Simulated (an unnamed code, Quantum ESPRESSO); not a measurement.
**RbCl (Pm-3m): faulty phonon inputs**

Wanted: the program's answer to mistakes in the inputs for RbCl (Pm-3m).

Program: Quantum ESPRESSO 7.5. Level of theory: DFT LDA, scalar-relativistic, plane waves, GBRV ultrasoft pseudopotentials. Results are calculated unless marked as measured.

Report form: the programs' logs are mostly left out.

## Step 1: Starting point

The structure is cubic, space group Pm-3m (No. 221). Conventional cell: a = 3.783 Å, b = 3.783 Å, c = 3.783 Å, α = 90.00°, β = 90.00°, γ = 90.00°. Nearest to Rb lie 8 Cl at 3.28 Å. Cl has 8 Rb at 3.28 Å nearest. Farther neighbours and most contacts between anions are not listed.

## Step 2: Self-consistent run for the response

The response is built on this ground state, so it is converged far tighter than an energy would need. With a gap, occupations are fixed, which also allows the response to an electric field.

The input, scf.in:

```
&control
   calculation = 'scf'
   prefix = 'x'
   outdir = './tmp'
   pseudo_dir = './pseudo'
   tprnfor = .true.
   tstress = .true.
/
&system
   ibrav = 1
   celldm(1) = 7.14872416
   nat = 2
   ntyp = 2
   ecutwfc = 40.0
   ecutrho = 240.0
   occupations = 'fixed'
   nbnd = 10
/
&electrons
   conv_thr = 1.0d-12
   mixing_beta = 0.7
   electron_maxstep = 100
/
ATOMIC_SPECIES
 Rb     85.4678  Rb.upf
 Cl     35.4500  Cl.upf
ATOMIC_POSITIONS crystal
 Rb     0.000000000   0.000000000   0.000000000
 Cl     0.500000000   0.500000000   0.500000000
K_POINTS automatic
 6 6 6 0 0 0
```

Command:

```
> OMP_NUM_THREADS=1 mpirun -n 4 pw.x -nk 4 -in scf.in > scf.out
```

The job ended after 3.2 s (4 MPI ranks of Arm Neoverse V1, shared host; 12 s of CPU time).

This step gave:

```
volume per atom   : 27.07 Å³
pressure          : 0.002 GPa
gap on the k-mesh : 5.109 eV
```

The cell stands at 0.002 GPa, close enough for phonons.

## Step 3: Linear response on the mesh

Linear response treats each wavevector in the unit cell, with no supercell; the 2×2×2 mesh fixes the range of the force constants to be had.

The input, ph.in:

```
phonons
&inputph
   prefix = 'x'
   outdir = './tmp'
   fildyn = 'x.dyn'
   tr2_ph = 1.0d-18
   epsil = .true.
   ldisp = .true.
   nq1 = 2
   nq2 = 2
   nq3 = 2
/
```

Command:

```
> OMP_NUM_THREADS=1 mpirun -n 4 ph.x -nk 4 -in ph.in > ph.out
```

Run time: 2.5 min. Hardware: 4 MPI ranks; 10 min of CPU time.

This step gave:

* miss of the charge sum rule: 0.003710 e
* largest acoustic frequency at the zone centre before the sum rule: -4.67 cm⁻¹
* highest optical zone-centre mode (no LO-TO term): 120.4 cm⁻¹
* lowest optical zone-centre mode: 120.4 cm⁻¹
* mean high-frequency dielectric constant: 2.913
* largest Born charge in size (third of the trace): 1.237 e
* lowest mode on the q mesh (acoustic ones at the zone centre apart): 55.46 cm⁻¹

Frequencies (cm⁻¹) at each irreducible wavevector; negative means imaginary. Frequencies by wavevector:

| q (fractions) | star | mode 1 | mode 2 | mode 3 | mode 4 | mode 5 | mode 6 |
| --- | --- | --- | --- | --- | --- | --- | --- |
| 0 0 0 | 1 | -4.67 | -4.67 | -4.67 | 120.4 | 120.4 | 120.4 |
| 0 0 -0.5 | 3 | 60.5 | 60.5 | 104.9 | 104.9 | 113.2 | 167.8 |
| 0 -0.5 -0.5 | 3 | 55.46 | 78.91 | 78.91 | 95.74 | 149 | 149 |
| -0.5 -0.5 -0.5 | 1 | 86.39 | 86.39 | 86.39 | 144.5 | 144.5 | 144.5 |

Optical modes; normalised displacements of the dynamical-matrix file. The modes at Γ (shares of kinetic energy by element, %):

| mode | frequency (cm⁻¹) | symmetry | Rb % | Cl % |
| --- | --- | --- | --- | --- |
| 1 | 120.4 | T1u | 29 | 71 |
| 2 | 120.4 | T1u | 29 | 71 |
| 3 | 120.4 | T1u | 29 | 71 |

Displacements in mode 1 (120.4 cm⁻¹), the largest set to 1:
```
Rb1  0.00  0.00 -0.42
Cl2  0.00  0.00  1.00
```

Born charge (rows field, columns displacement), before the sum rule (e), principal values of the symmetric part by kind of site:

| atom | atoms with these values | low | middle | high | mean |
| --- | --- | --- | --- | --- | --- |
| Rb1 | 1 | 1.23 | 1.23 | 1.23 | 1.23 |
| Cl2 | 1 | -1.24 | -1.24 | -1.24 | -1.24 |

In full for Cl2:

```
-1.24  0.00  0.00
 0.00 -1.24  0.00
 0.00  0.00 -1.24
```

High-frequency dielectric tensor:

```
2.91 0.00 0.00
0.00 2.91 0.00
0.00 0.00 2.91
```

The acoustic modes at Γ come out as far as 4.7 cm⁻¹ from zero, where they should vanish, a small numerical error; the Born charges miss their sum rule by 0.0037 e, which is good.

## Step 4: Self-consistent run for the response: the stress asked of a hybrid functional under k-point pools

A fault is put into the input on purpose.

Edit scf.in of step 2 so:

```diff
@@ -15,2 +15,3 @@
    ecutrho = 240.0
+   input_dft = 'pbe0'
    occupations = 'fixed'
@@ -19,5 +20,5 @@
 &electrons
-   conv_thr = 1.0d-12
+   conv_thr = 1.0d-10
    mixing_beta = 0.7
-   electron_maxstep = 100
+   electron_maxstep = 60
 /
@@ -30,2 +31,2 @@
 K_POINTS automatic
- 6 6 6 0 0 0
+ 2 2 2 0 0 0
```

Command:

```
> OMP_NUM_THREADS=1 mpirun -n 4 pw.x -nk 4 -in scf.in > scf.out
```

Elapsed: 0.65 s, on 4 MPI ranks.

The program refused the input: “Error in routine setup (1): stress for hybrid functionals not available with pools”.

The fault: the stress asked of a hybrid functional under k-point pools.

Without stress or pools pw.x would run, but ph.x has no response for exact exchange either; displaced cells are the way.

## Step 5: Outcome

```yaml
the_stress_asked_of_a_hybrid_functional_under_k_point_pools_pw_x: refused: Error in routine setup (1): stress for hybrid functionals not available with pools
```

**Reading.** An error message ends the chain for the stress asked of a hybrid functional under k-point pools.

[Host names and launcher messages were left out of these logs when they were recorded.]

[Logs are printed without paths, hosts, clocks, repeated set-up lines and the standing remarks that a program may print on its own settings, such as how far it seeks lower states.]

[Hosts, paths, dates, database ids (printed as entryN), source tags and the programs' standing remarks are cut or masked in the printed files.]
